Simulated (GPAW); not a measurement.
# A GW run on BN (R3m) in GPAW, with inputs changed

Aim: change inputs of a GW run on BN (R3m) and see what moves.

Main program and level: GPAW 26.7.0; LDA and many-body steps on it, plane waves.

## 1. Starting point

The structure is trigonal, space group R3m (No. 160). Conventional cell: a = 2.502 Å, b = 2.502 Å, c = 10.119 Å, α = 90.00°, β = 90.00°, γ = 120.00°. Nearest to B lie 3 N at 1.44 Å. Nearest to N lie 3 B at 1.44 Å. Farther neighbours and most contacts between anions are not listed.

Coordinates:

```cif
data_structure
_symmetry_space_group_name_H-M 'P 1'
_symmetry_Int_Tables_number 1
_cell_length_a 3.6693
_cell_length_b 3.6693
_cell_length_c 3.6693
_cell_angle_alpha 39.872
_cell_angle_beta 39.872
_cell_angle_gamma 39.872
_cell_volume 18.29
loop_
_atom_site_label
_atom_site_type_symbol
_atom_site_fract_x
_atom_site_fract_y
_atom_site_fract_z
_atom_site_occupancy
B1 B 0.99967 0.99967 0.99967 1
N2 N 0.33276 0.33276 0.33276 1
```

The cell and positions are those that the Materials Project relaxed with its own functionals (PBE, PBE+U or r2SCAN), kept fixed. This is not the form that BN usually takes at ambient conditions.

## 2. Base

This step: GPAW 26.7.0; G0W0 on LDA, plane waves, PAW.

Now the one-shot GW correction: screening in the RPA, then the self-energy of the levels asked for.

File run.py:

```python
import json
import numpy as np
from gpaw.mpi import world
from gpaw.response.g0w0 import G0W0

gw = G0W0('full.gpw',
    filename='gw',
    kpts=[0, 22, 45, 60],
    bands=(2, 6),
    ecut=150,
    nbands=76,
    integrate_gamma='WS',
    mpa={'npoles': 4, 'wrange': [0, 40], 'varpi': 20.0, 'eta0': 0.01, 'eta_rest': 1.0, 'alpha': 1})
gw.calculate()
res = {mode: {k: v for k, v in r.items() if k != 'sigma_eskwn'}
       for mode, r in gw.all_results.items()}

if world.rank == 0:
    with open('result.json', 'w') as f:
        json.dump(res, f, default=lambda x: x.tolist())
```

Command:

```
mpirun -n 8 gpaw python run.py
```

Numbers of over 12 decimals in the logs are rounded to 6 here.

The program printed:

```text
Using integrator: PointIntegrator
FrequencyGridDescriptor(from 0.000+0.010j to 40.000+20.000j eV, 8 points)
Nonperiodic BCs:  [False False False]
Using integrator: PointIntegrator
FrequencyGridDescriptor(from 0.000+0.010j to 40.000+20.000j eV, 8 points)
Nonperiodic BCs:  [False False False]
  ___  _ _ _
 |   || | | |
 | | || | | |
 |__ ||_____|
 |___|

BZ k-points: Symmetries present (total): 6

  [... matrices ...]
512 k-points: 8 x 8 x 8 Monkhorst-Pack grid + [1/16,1/16,1/16]
65 k-points in the irreducible part of the Brillouin zone
       k-points in crystal coordinates                weights
   0:     0.00000000    0.00000000    0.00000000          1/512
   1:     0.12500000    0.00000000   -0.12500000          6/512
   2:     0.12500000    0.00000000    0.00000000          6/512
   3:     0.12500000    0.12500000   -0.12500000          6/512
   4:     0.12500000    0.12500000    0.00000000          6/512
   5:     0.12500000    0.12500000    0.12500000          2/512
   6:     0.25000000   -0.12500000   -0.12500000          6/512
   7:     0.25000000    0.00000000   -0.25000000          6/512
   8:     0.25000000    0.00000000   -0.12500000         12/512
   9:     0.25000000    0.00000000    0.00000000          6/512
          ...
  64:     0.50000000    0.50000000    0.50000000          1/512

Distributing spins, k-points and bands (1 x 4 x 4) over 8 processes
Number of blocks: 1

Quasi particle states:
k-points (IBZ indices): [0, 22, 45, 60]
Band range: (2, 6)
  [... matrices ...]
Computational parameters:
Plane wave cut-off: 150 eV
Number of bands: 76
Coulomb cutoff: None
Broadening: 0.1 eV

fxc modes: GW
Kernel: RPA
Using multipole approximation:
  Number of poles: 4
  Energy range: Re(E[-1]) = 1.470 Hartree
  Imaginary range: Im(E[-1]) = 0.735 Hartree
  Imaginary shift: Im(E[1]) = 0.037 Hartree
  Imaginary Origin shift: Im(E[0])= 0.000 Hartree
Summing all q:

Calculating screened Coulomb potential
No Coulomb truncation
FrequencyGridDescriptor(from 0.000+0.010j to 40.000+20.000j eV, 8 points)
Removing empty qpoint cache files...

Calculating chi0 body with:
    Ground state adapter containing:
    Number of spins: 1
    Number of kpoints: 512
    Number of irreducible kpoints: 65
    Number of completely occupied states: 4
    Number of partially occupied states: 4
    Occupied states memory: 0.565247 M / cpu

    Linear response parametrization:
    q_c: [0.0, 0.0, 0.0]
    Number of frequency points: 8
    Planewave cutoff: 150.0
    Number of bands: 76
    Number of planewaves: 85
    Broadening (eta): 1e-06
    comm.size: 8
    kncomm.size: 8
    blockcomm.size: 1

    Memory estimate of potentially large arrays:
        chi0_wGG: 0.881958 M / cpu
Integrating chi0 body.

Symmetries of q_c:
    Direct symmetries (Uq -> q): 6
    Indirect symmetries (TUq -> q): 6
In total 12 allowed symmetries.

  [... matrices ...]
65 groups of equivalent kpoints. 87.3046875% reduction.

Integral kind: response function
Integrating chi0 head and wings.

Symmetries of q_c:
    Direct symmetries (Uq -> q): 6
    Indirect symmetries (TUq -> q): 6
In total 12 allowed symmetries.

  [... matrices ...]
65 groups of equivalent kpoints. 87.3046875% reduction.

Integral kind: response function wings

Calculating chi0 body with:
    Ground state adapter containing:
    Number of spins: 1
    Number of kpoints: 512
    Number of irreducible kpoints: 65
    Number of completely occupied states: 4
    Number of partially occupied states: 4
    Occupied states memory: 0.565247 M / cpu

[... the further q-points ...]

Results:
f:      Occupation numbers
eps:     KS-eigenvalues [eV]
vxc:     KS vxc [eV]
exx:     Exact exchange [eV]
sigma:   Self-energies [eV]
dsigma:  Self-energy derivatives
Z:       Renormalization factors
qp:      QP-energies [eV]

k-point 0 (0): (0.000, 0.000, 0.000)                GW
band       f     eps     vxc     exx   sigma  dsigma       Z      qp
                                                                   GW
   2   1.000   2.299 -19.383 -23.602   3.305  -0.273   0.785   1.582
   3   1.000   2.299 -19.383 -23.602   3.305  -0.273   0.785   1.582
   4   0.000   8.429  -9.501  -4.834  -3.803  -0.191   0.840   9.155
   5   0.000  15.162 -15.520  -8.203  -4.952  -0.241   0.806  17.069

k-point 1 (22): (0.375, 0.000, -0.375)                GW
band       f     eps     vxc     exx   sigma  dsigma       Z      qp
                                                                   GW
   2   1.000  -2.945 -17.423 -23.553   4.550  -0.346   0.743  -4.119
   3   1.000   3.214 -16.699 -19.887   2.482  -0.291   0.775   2.667
[...]
k-point 2 (45): (0.500, 0.125, -0.125)                GW
band       f     eps     vxc     exx   sigma  dsigma       Z      qp
                                                                   GW
[...]
k-point 3 (60): (0.500, 0.500, 0.000)                GW
band       f     eps     vxc     exx   sigma  dsigma       Z      qp
                                                                   GW
[...]
3   1.000   2.383 -15.922 -19.431   2.666  -0.297   0.771   1.733
   4   0.000   7.679 -11.559  -6.368  -3.935  -0.222   0.819   8.707
   5   0.000  13.479 -14.609  -8.137  -4.890  -0.244   0.804  14.750
```

The job ended after 6.5 min (8 MPI ranks of Arm Neoverse V1, shared host; peak memory 2.2 GiB; 47 min of CPU time).

Numbers from this step:

```yaml
g0w0_gap_on_the_mesh: 5.621 eV
least_direct_g0w0_gap_on_the_computed_points: 6.457 eV
z_at_the_valence_top: 0.7744
z_at_the_conduction_bottom: 0.8186
starting_gap_on_the_mesh: 4.106 eV
k_of_the_valence_top: 0.5, 0.125, -0.125
k_of_the_conduction_bottom: 0.5, 0.5, 0
```

The gap on the mesh goes from 4.11 eV to 5.62 eV, a correction of +1.51 eV.

## 3. Number of poles

Changes to run.py since step 2:

```diff
@@ -12,3 +12,3 @@
     integrate_gamma='WS',
-    mpa={'npoles': 4, 'wrange': [0, 40], 'varpi': 20.0, 'eta0': 0.01, 'eta_rest': 1.0, 'alpha': 1})
+    mpa={'npoles': 6, 'wrange': [0, 60], 'varpi': 20.0, 'eta0': 0.01, 'eta_rest': 1.0, 'alpha': 1})
 gw.calculate()
```

Command:

```
mpirun -n 8 gpaw python run.py
```

The program printed:

```text
Using integrator: PointIntegrator
FrequencyGridDescriptor(from 0.000+0.010j to 60.000+20.000j eV, 12 points)
Nonperiodic BCs:  [False False False]
Using integrator: PointIntegrator
FrequencyGridDescriptor(from 0.000+0.010j to 60.000+20.000j eV, 12 points)
Nonperiodic BCs:  [False False False]
  ___  _ _ _
 |   || | | |
 | | || | | |
 |__ ||_____|
 |___|

BZ k-points: Symmetries present (total): 6

  [... matrices ...]
512 k-points: 8 x 8 x 8 Monkhorst-Pack grid + [1/16,1/16,1/16]
65 k-points in the irreducible part of the Brillouin zone
       k-points in crystal coordinates                weights
   0:     0.00000000    0.00000000    0.00000000          1/512
   1:     0.12500000    0.00000000   -0.12500000          6/512
   2:     0.12500000    0.00000000    0.00000000          6/512
[...]
9:     0.25000000    0.00000000    0.00000000          6/512
          ...
  64:     0.50000000    0.50000000    0.50000000          1/512

Distributing spins, k-points and bands (1 x 4 x 4) over 8 processes
Number of blocks: 1

Quasi particle states:
k-points (IBZ indices): [0, 22, 45, 60]
Band range: (2, 6)
  [... matrices ...]
Computational parameters:
Plane wave cut-off: 150 eV
Number of bands: 76
Coulomb cutoff: None
Broadening: 0.1 eV

fxc modes: GW
Kernel: RPA
Using multipole approximation:
  Number of poles: 6
  Energy range: Re(E[-1]) = 2.205 Hartree
  Imaginary range: Im(E[-1]) = 0.735 Hartree
  Imaginary shift: Im(E[1]) = 0.037 Hartree
  Imaginary Origin shift: Im(E[0])= 0.000 Hartree
Summing all q:

Calculating screened Coulomb potential
No Coulomb truncation
FrequencyGridDescriptor(from 0.000+0.010j to 60.000+20.000j eV, 12 points)
Removing empty qpoint cache files...

Calculating chi0 body with:
    Ground state adapter containing:
[...]
[... matrices ...]
65 groups of equivalent kpoints. 87.3046875% reduction.

Integral kind: response function
Integrating chi0 head and wings.

Symmetries of q_c:
    Direct symmetries (Uq -> q): 6
    Indirect symmetries (TUq -> q): 6
In total 12 allowed symmetries.

  [... matrices ...]
65 groups of equivalent kpoints. 87.3046875% reduction.

Integral kind: response function wings

Calculating chi0 body with:
    Ground state adapter containing:
    Number of spins: 1
    Number of kpoints: 512
    Number of irreducible kpoints: 65
    Number of completely occupied states: 4
    Number of partially occupied states: 4
    Occupied states memory: 0.565247 M / cpu

[... the further q-points ...]

Results:
f:      Occupation numbers
eps:     KS-eigenvalues [eV]
vxc:     KS vxc [eV]
exx:     Exact exchange [eV]
sigma:   Self-energies [eV]
dsigma:  Self-energy derivatives
Z:       Renormalization factors
qp:      QP-energies [eV]

k-point 0 (0): (0.000, 0.000, 0.000)                GW
band       f     eps     vxc     exx   sigma  dsigma       Z      qp
                                                                   GW
   2   1.000   2.299 -19.383 -23.602   2.997  -0.263   0.792   1.331
   3   1.000   2.299 -19.383 -23.602   2.997  -0.263   0.792   1.331
   4   0.000   8.429  -9.501  -4.834  -3.843  -0.192   0.839   9.120
[...]
k-point 1 (22): (0.375, 0.000, -0.375)                GW
band       f     eps     vxc     exx   sigma  dsigma       Z      qp
                                                                   GW
[...]
k-point 2 (45): (0.500, 0.125, -0.125)                GW
band       f     eps     vxc     exx   sigma  dsigma       Z      qp
                                                                   GW
[...]
k-point 3 (60): (0.500, 0.500, 0.000)                GW
band       f     eps     vxc     exx   sigma  dsigma       Z      qp
                                                                   GW
[...]
4   0.000   7.679 -11.559  -6.368  -4.002  -0.222   0.819   8.652
   5   0.000  13.479 -14.609  -8.137  -4.952  -0.246   0.803  14.698
```

The job ended after 8.2 min (8 MPI ranks; peak memory 2.2 GiB).

This step gave:

```yaml
g0w0_gap_on_the_mesh: 5.791 eV
least_direct_g0w0_gap_on_the_computed_points: 6.617 eV
z_at_the_valence_top: 0.7800
z_at_the_conduction_bottom: 0.8187
starting_gap_on_the_mesh: 4.106 eV
k_of_the_valence_top: 0.5, 0.125, -0.125
k_of_the_conduction_bottom: 0.5, 0.5, 0
```

Against G0W0 in GPAW (8×8×8 mesh, 76 bands, screening to 150 eV, multipole), the gap moves by +0.170 eV.

## 4. Side by side

Times are wall times on 8 MPI ranks of Arm Neoverse V1, shared host, good to a factor of about two.

```csv
run,mesh,bands,screening cutoff (eV),DFT gap (eV),gap on the mesh (eV),direct (eV),time
base,8×8×8,76,150,4.106,5.621,6.457,6.5 min
number of poles,8×8×8,76,150,4.106,5.791,6.617,8.2 min
```

## 5. What came out

```
base            : 5.621 eV
number of poles : 5.791 eV
known limits    : not at the basis limit
```

Number of poles: +0.170 eV against base. Bands and cutoff are finite, so the gap is not at the basis limit. The miss can reach some tenths of an eV and take either sign; the mesh is an error of its own. These stock PAW sets were not made for GW.

[Paths, hosts, dates, memory and timing lines, banners, echoed tables and standing remarks are left out of the program output.]

[Logs are printed without paths, hosts, clocks, repeated set-up lines and the standing remarks that a program may print on its own settings, such as how far it seeks lower states.]

[Runs of the session that timed out or met a known fault of the program may be left out.]

[Hosts, paths, dates, database ids (printed as entryN), source tags and the programs' standing remarks are cut or masked in the printed files.]
